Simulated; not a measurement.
# AlPO4 (P3_121): V_O (site 2), q = +1, part 2 of 2

Wanted: the geometry of V_O (site 2) at charge +1 in AlPO4 (P3_121), and the states that it brings. We take a cell of 72 host atoms with 1 O taken out.

Plane-wave PAW DFT, PBEsol and LDA; relaxation and single points of a defect supercell at fixed charge in a uniform background.

So far: Set-up; Geometry, PBEsol.

**3. Single point on the relaxed structure**

Level of this step: plane-wave PAW DFT, PBEsol; single point of a charged defect supercell on the structure relaxed with PBEsol.

The relaxed structure is kept and the sampling changed to a 2×2×2 shifted mesh. This run also reports how far each state near the gap is spread, and the spin density at the nuclei.

The sampling is now a 2×2×2 shifted mesh.

Contents of qp1_M1.point/input.yaml:

```yaml
crystal:
  checkpoint: "../qp1_M1.relax.run"
  host: checkpoint
total_charge: 1
basis:
  ecutwfc: 420
  xc_grid: 2
hamiltonian:
  xc: pbesol
kpoints:
  mp_grid: { grid: [2, 2, 2], shift: [0.5, 0.5, 0.5] }
magnetization:
  spin_polarized: true
  initial_magnetization: 1
  spin_locking: { lock_magnetization: hard }
scf:
  occupations: { method: fermi_dirac, width: 0.01 }
  max_iter: 60
output:
  forces: true
  eigenvalues: true
  charged_corrections:
    epsilon: [2.41, 2.41, 2.45]
    static_epsilon: 4.71
    defect_position: [0.707682, 0.645532, 0.397514]
  eigenstates: { localisation: true }
  populations: true
  efg: {}
checkpoint:
  read: "../qp1_M1.relax.run"
  write: "../qp1_M1.point.run"
  compress: false
  write_wavefunctions: false
  write_every: 100000
```

Command:

```console
> dft run input.yaml --threads 4 --pin off --max-ram 7536MiB --backend cpu --events-out ev --progress --plain --runs-dir out
```

Numbers of over 12 decimals in the logs are rounded to 6 here.

What it wrote:

```text
[...]
crystal.checkpoint: the structure is that of <dir>, a `relax` run, at its step 10: its result, under pbesol at a charge of 1 e; 71 atoms read, 0 with a starting moment; crystal.structure_sha256 for this input is
[...]
Crystal: 71 atoms, lattice volume = 946.487 Å³
Basis set: ecut = 420 eV, 18493 PW (Γ), exchange–correlation on 144×144×150 points (8 copies of the dense FFT grid, shifted against one another)
Bands: 260, of which v1, the nominal top of the filled ones, is band 189 counted from 1 (188 counted from 0)
Symmetry: 1 space group operations
[...]
k-points: 4 of 8 (time reversal used)
[...]
Stability of the state it starts from, as read at its close in the collinear treatment: not read negative (Ritz values of 1 − χ₀K, real part plus size of imaginary part, from 1.0 to 1.1, by its mixing steps under no symmetry); [...]
Starting moments: Σ|m| = 1 μB on 71 of 71 sites; this step starts from the density that it was given
[...]
iter 1 solved again at ethr=5.88e-8 eV; its pass at ethr=3.10e-3 eV (dr2=2.22e-4 eV) is discarded
[...]
SCF iter   5: F=-41605.490178 eV  HF=-41605.490178 eV  |F-HF|=1.20e-8  |Δ(HF+E_count)|=   8.28e-8  Δρ=1.17e-6 (↑1.17e-6 ↓1.14e-6)  dr2=4.15e-8  dr2_m=1.30e-10  M=1.000 μB ∫|m|=1.037 μB  ethr=2.65e-11  ⟨swp⟩=8.8  Hψ=7692  notcnv=0
SCF 1 converged in 5 iterations: F = -41605.490178 eV  dr2 = 4.15e-8
[...]
SCF converged after 5 iterations
Magnetization: 1.0000 μB (189.0000 up, 188.0000 down)
Absolute magnetization: 1.0437 μB (∫|ρ↑−ρ↓|, with the PAW one-centre terms)
[...]
Per-site moments (μB) at R_I (Å): [(-4.032970749552831e-6, 0.717141), (1.891179333097731e-5, 0.718461), (-2.5758802165526505e-7, 0.719769), [... 68 left out ...]
Free energy (F): -41605.490178 eV
[...]
Internal energy: -41605.490178 eV  (E = F + TS)
E sigma→0 (E₀):  -41605.490178 eV
Fermi energy:    3.439480 (↑ 4.970429, ↓ 3.036819) eV
[...]
--- Forces (eV/Å), atoms counted from 1 ---
  atom   1  Al     0.00284184     0.00143501    -0.00425247
  atom   2  Al    -0.00222411    -0.00633786     0.00061974
  [... 31 atoms left out ...]
  atom  34  O     -0.00631252     0.00195256     0.01151987
  [... 9 atoms left out ...]
  atom  44  O     -0.00559275     0.01422663     0.00752066
  [... 7 atoms left out ...]
  atom  52  O     -0.01193959     0.01016590     0.01545996
  [... 2 atoms left out ...]
  atom  55  Al     0.00691540    -0.00449216    -0.00497475
  [... 4 atoms left out ...]
  atom  60  P     -0.00058718    -0.00083284     0.00192348
  atom  61  O      0.00676302    -0.00433374    -0.00597229
  atom  62  O      0.00447179     0.00372369    -0.00058984
  [... 1 atom left out ...]
  atom  64  O     -0.00438604    -0.00160576    -0.00578662
  atom  65  O     -0.00787908    -0.00113992     0.00779182
  [... 5 atoms left out ...]
  atom  71  O      0.00053113     0.00339957    -0.00078765
  max |Σ_I F_I| component: 1.45e-4 eV/Å
--- PAW observables at the nuclei: V_zz in 10²¹ V/m², potentials from the cell's mean, atoms counted from 1 ---
  [... 66 lines on atoms farther from the defect left out ...]
  atom  34  O  V_zz =   +10.265709   η = 0.2004   by run symmetry: allowed
            electrostatic potential = -618.250206 V   contact ρ = 2140.818025 e/Å³   contact ρ_s (e/Å³): all electrons +0.000827, valence +0.001162
  [... 18 lines on atoms farther from the defect left out ...]
  atom  44  O  V_zz =   +10.661286   η = 0.1887   by run symmetry: allowed
[...]
atom  52  O  V_zz =   +10.544570   η = 0.2813   by run symmetry: allowed
[...]
atom  55  Al V_zz =    +8.350944   η = 0.1062   by run symmetry: allowed
[...]
atom  60  P  V_zz =    +0.881099   η = 0.2265   by run symmetry: allowed
[...]
atom  61  O  V_zz =   +10.306899   η = 0.1660   by run symmetry: allowed
[...]
atom  62  O  V_zz =   +10.411091   η = 0.3824   by run symmetry: allowed
[...]
atom  64  O  V_zz =   +10.005744   η = 0.1899   by run symmetry: allowed
[...]
atom  65  O  V_zz =   +10.914792   η = 0.2139   by run symmetry: allowed
[...]
atom  71  O  V_zz =   +10.186025   η = 0.1895   by run symmetry: allowed
[...]
--- Charged-cell corrections in eV (Makov–Payne, q = +1.000 e, ε = [2.410, 2.410, 2.450] of the electrons, 4.710 with the ions) ---
[...]
E_corr1          = +0.857489  (monopole, q²α_M/2ε̄L, of the cell on which ε is isotropic)
  F Makov-Payne    = n/a  (the rows are of the electrons' constant alone; dft place-levels tells what screens the charge)
[...]
--- Band table (eV; the first three rows and the last of 8) ---
[...]
[... further k-points left out ...]
--- Löwdin populations: 71 sites ---
  site symbol       q [e]    m [muB]
     0     Al      1.5993     0.0002
     1     Al      1.6016     0.0018
  [... 31 atoms left out ...]
    33      O      6.7833     0.0003
  [... 9 atoms left out ...]
    43      O      6.7816     0.0101
  [... 7 atoms left out ...]
    51      O      6.7868     0.0032
  [... 2 atoms left out ...]
    54     Al      1.5969     0.1192
  [... 4 atoms left out ...]
    59      P      3.1692     0.4334
    60      O      6.7865     0.0007
    61      O      6.7260     0.1041
  [... 1 atom left out ...]
    63      O      6.7199     0.1153
    64      O      6.7854     0.0131
  [... 5 atoms left out ...]
    70      O      6.7269     0.0902
  spilling = 0.014621 (of n_electrons = 377.000000)
```

Wall time 1.8 min (4 threads of Intel Xeon Platinum 8259CL at 2.50GHz (Skylake/Cascade Lake), shared host); peak memory 4.9 GiB.

Reading the cycles: dr2 is the Hartree energy of the density residual (eV), the measure of convergence; HF is the Harris–Foulkes estimate of the energy, which meets the free energy F at convergence.

Under PBEsol at a 2×2×2 shifted mesh the largest force component on this structure is 0.02 eV/Å.

States next to the filling edge at the first k-point, on the run's own zero (eigenstates.tsv). The participation number counts the atoms that a state is spread over, of 71; bands count from 0.

| spin | band | energy (eV) | occupation | participation | largest share on | share |
| --- | --- | --- | --- | --- | --- | --- |
| down | 182 | 1.828 | 1.00 | 35.2 | O10 | 0.06 |
| down | 183 | 1.871 | 1.00 | 31.9 | O53 | 0.07 |
| down | 184 | 1.889 | 1.00 | 26.6 | O35 | 0.07 |
| down | 185 | 1.903 | 1.00 | 33.6 | O51 | 0.07 |
| down | 186 | 1.958 | 1.00 | 32.9 | O16 | 0.06 |
| down | 187 | 1.977 | 1.00 | 30.0 | O17 | 0.06 |
| down | 188 | 4.105 | 0.00 | 4.2 | P60 | 0.43 |
| down | 189 | 7.709 | 0.00 | 6.4 | Al55 | 0.35 |
| down | 190 | 8.568 | 0.00 | 53.8 | Al55 | 0.07 |
| down | 191 | 8.966 | 0.00 | 32.9 | Al55 | 0.11 |
| down | 192 | 9.102 | 0.00 | 49.5 | O10 | 0.04 |
| up | 183 | 1.868 | 1.00 | 31.1 | O53 | 0.07 |
| up | 184 | 1.888 | 1.00 | 26.4 | O35 | 0.08 |
| up | 185 | 1.901 | 1.00 | 33.2 | O51 | 0.07 |
| up | 186 | 1.956 | 1.00 | 32.6 | O16 | 0.06 |
| up | 187 | 1.976 | 1.00 | 29.9 | O17 | 0.06 |
| up | 188 | 2.782 | 1.00 | 4.7 | P60 | 0.39 |
| up | 189 | 7.186 | 0.00 | 4.5 | Al55 | 0.43 |
| up | 190 | 8.489 | 0.00 | 60.1 | Al55 | 0.05 |
| up | 191 | 8.878 | 0.00 | 33.7 | Al55 | 0.10 |
| up | 192 | 9.030 | 0.00 | 43.6 | P60 | 0.06 |
| up | 193 | 9.212 | 0.00 | 42.3 | Al55 | 0.06 |

Under PBEsol at the first k-point of a 2×2×2 shifted mesh, the highest filled state is spin up, spread over 5 of 71 atoms, and the lowest empty one, 1.32 eV above it, is spin down, spread over 4 of 71 atoms.

Löwdin populations of the atoms near the centre, and their excess over far atoms of the same element, which can also hold differences between inequivalent host sites (the log counts sites from 0):

| atom | distance from the centre (Å) | electrons | excess |
| --- | --- | --- | --- |
| P60 | 1.53 | 3.169 | 0.399 |
| Al55 | 2.04 | 1.597 | -0.003 |
| O62 | 2.33 | 6.726 | -0.057 |
| O71 | 2.44 | 6.727 | -0.056 |
| O64 | 2.55 | 6.720 | -0.063 |
| O65 | 2.74 | 6.785 | 0.002 |
| O44 | 2.84 | 6.782 | -0.001 |
| O52 | 2.89 | 6.787 | 0.004 |

The largest moments in the atoms' spheres: O64 0.09, O62 0.08, O71 0.07, P60 0.07, O65 0.01, O44 0.01 μB.

Isotropic hyperfine couplings from the contact spin densities (Fermi contact term with core polarisation, no dipolar part), the largest:

| atom | isotope | distance from the centre (Å) | contact spin density (e/Å³) | A (MHz) |
| --- | --- | --- | --- | --- |
| P60 | 31P | 1.53 | 5.43 | 1458.2 |
| O71 | 17O | 2.44 | 0.657 | -59.0 |
| Al55 | 27Al | 2.04 | 0.315 | 54.5 |
| O64 | 17O | 2.55 | 0.558 | -50.2 |
| O62 | 17O | 2.33 | 0.437 | -39.2 |
| O44 | 17O | 2.84 | 0.180 | -16.2 |
| Al56 | 27Al | 3.95 | 0.0819 | 14.2 |
| P42 | 31P | 4.31 | 0.0374 | 10.0 |
| O65 | 17O | 2.74 | 0.0735 | -6.6 |
| O52 | 17O | 2.89 | 0.0728 | -6.5 |

**4. Single point on the relaxed structure, LDA**

LDA on the same structure is run to see how far the result rests on the functional, though not on the errors that semilocal functionals share; the sampling changes too, to one point at (¼, ¼, ¼), so differences hold both changes.

The sampling is now one point at (¼, ¼, ¼).

Contents of qp1_M1.lda/input.yaml:

```yaml
crystal:
  checkpoint: "../qp1_M1.relax.run"
  host: checkpoint
total_charge: 1
basis:
  ecutwfc: 420
  xc_grid: 2
hamiltonian:
  xc: lda
kpoints:
  mp_grid: { grid: [1, 1, 1], shift: [0.25, 0.25, 0.25] }
magnetization:
  spin_polarized: true
  initial_magnetization: 1
  spin_locking: { lock_magnetization: hard }
scf:
  occupations: { method: fermi_dirac, width: 0.01 }
  max_iter: 60
output:
  forces: true
  eigenvalues: true
  charged_corrections:
    epsilon: [2.41, 2.41, 2.45]
    static_epsilon: 4.71
    defect_position: [0.707682, 0.645532, 0.397514]
checkpoint:
  write: "../qp1_M1.lda.run"
  compress: false
  write_wavefunctions: false
  write_every: 100000
```

What it wrote:

```text
[...]
Crystal: 71 atoms, lattice volume = 946.487 Å³
Basis set: ecut = 420 eV, 18493 PW (Γ), exchange–correlation on 144×144×150 points (8 copies of the dense FFT grid, shifted against one another)
Bands: 260, of which v1, the nominal top of the filled ones, is band 189 counted from 1 (188 counted from 0)
Symmetry: 1 space group operations
[...]
k-points: 1
[...]
Starting moments: Σ|m| = 1 μB on 71 of 71 sites
[...]
SCF iter   1: F=—  HF=-41076.304013 eV  |F-HF|=—  |Δ(HF+E_count)|=         —  Δρ=6.17e-2 (↑6.08e-2 ↓6.17e-2)  dr2=1.27e2  dr2_m=2.35e-1  M=1.000 μB ∫|m|=1.049 μB  β_m=0.30  ethr=3.10e-3  ⟨swp⟩=7.0  Hψ=2618  notcnv=0  defer=52
[...]
Fermi energy:    3.149093 (↑ 4.768547, ↓ 2.683797) eV
[...]
--- Forces (eV/Å), atoms counted from 1 ---
  atom   1  Al    -0.02336814    -0.00104743    -0.00302332
  atom   2  Al     0.00047477    -0.01589428    -0.00646541
  [... 31 atoms left out ...]
  atom  34  O      0.17553470    -0.11286050    -0.19325555
  [... 9 atoms left out ...]
  atom  44  O     -0.01214116    -0.27496700    -0.08797181
  [... 7 atoms left out ...]
  atom  52  O      0.22341630    -0.11816649    -0.18518550
  [... 2 atoms left out ...]
  atom  55  Al     0.05931896    -0.05709026    -0.05145015
  [... 4 atoms left out ...]
  atom  60  P      0.01570100     0.18189165     0.15301912
  atom  61  O     -0.23280793     0.15938866    -0.06093977
  atom  62  O     -0.04697409    -0.17666092     0.03377146
  [... 1 atom left out ...]
  atom  64  O     -0.20112028    -0.13081191     0.07498080
  atom  65  O     -0.00387629     0.16850725     0.03657218
  [... 5 atoms left out ...]
  atom  71  O      0.00728679     0.21818513    -0.12885061
  max |Σ_I F_I| component: 1.05e-5 eV/Å
[...]
--- Band table (eV) ---
[...]
[key lines of the parts left out:]
SCF converged after 11 iterations
Magnetization: 1.0000 μB (189.0000 up, 188.0000 down)
Free energy (F): -41036.035692 eV
```

Run time: 31 s. Hardware: 4 threads; peak memory 2.6 GiB; 2 min of CPU time.

Under LDA at one point at (¼, ¼, ¼) the largest force component on this structure is 0.29 eV/Å, so it isn't at rest in these settings. Filled and empty levels lie 1.00 eV apart, against 1.32 eV under PBEsol at the same k-points.

The largest moments in the atoms' spheres: O64 0.09, O62 0.08, O71 0.07, P60 0.07, O65 0.01, O44 0.01 μB.

From the caveats of place-levels on the PBEsol run of this state at a 2×2×2 shifted mesh, each cut to its opening words:

- charge +1 (1 μB): its displacements don't fall off away from the defect: farther atoms stand 0.029 Å off the host's places
- charge +1 (1 μB): flagged: stability check not made

**5. Outcome**

```yaml
charge: +1
total_moment: 1.00 μB, locked in the input
energy_gained_in_the_first_finished_relaxation_of_this_state_as_set_up: 3.40 eV, from the randomly displaced start
largest_displacement_from_the_ideal_sites_pbesol: 0.30 Å
atoms_nearest_to_the_centre_pbesol: P 1.53, Al 2.04, O 2.33, O 2.44, O 2.55, O 2.74 Å
highest_filled_state_at_the_first_k_point: spin up, spread over 5 of 71 atoms
lowest_empty_state_at_the_first_k_point: 1.32 eV above it, spin down, spread over 4 of 71 atoms
largest_contact_hyperfine_coupling: 1458 MHz (31P, P60)
```

**Reading.** At charge +1 the cell relaxes by 3.40 eV from its start (a figure that depends in part on that start) in its first finished relaxation; after the last one (PBEsol) atoms stand up to 0.30 Å from the ideal sites; at the first k-point the highest filled state is spread over 5 of 71 atoms and the lowest empty one lies 1.32 eV above it. place-levels (PBEsol) holds charge +1 at 1 μB, and puts (+2/+1) at 2.64 eV (no change of the lowest state) and (+1/0) at 0.46 eV (no change of the lowest state) above the valence top, with a gap of 5.66 eV. The energy fell by 3.399 eV from the randomly displaced start; against the sites as typed, Al55 ends farthest off, by 0.30 Å, once the mean shift is taken out. Against a neutral run at the same places, place-levels reads the difference in charge as narrow (0.93 Å where it is widest against the cell, wide from 1.49 Å); the carrier so read can be that of either run. What this leaves open: PBEsol makes the gap too small and tends to spread out bound carriers.

[Logs are printed without paths, hosts, clocks, repeated set-up lines and the standing remarks that a program may print on its own settings, such as how far it seeks lower states.]

[Hosts, paths, dates, database ids (printed as entryN), source tags and the programs' standing remarks are cut or masked in the printed files.]

[A defect's name tells the site on which it was built; relaxed atoms can leave that site.]

[For some hosts the program warned that the k-mesh of the response run may be too coarse for force constants and the static dielectric constant; such warnings are not shown here.]
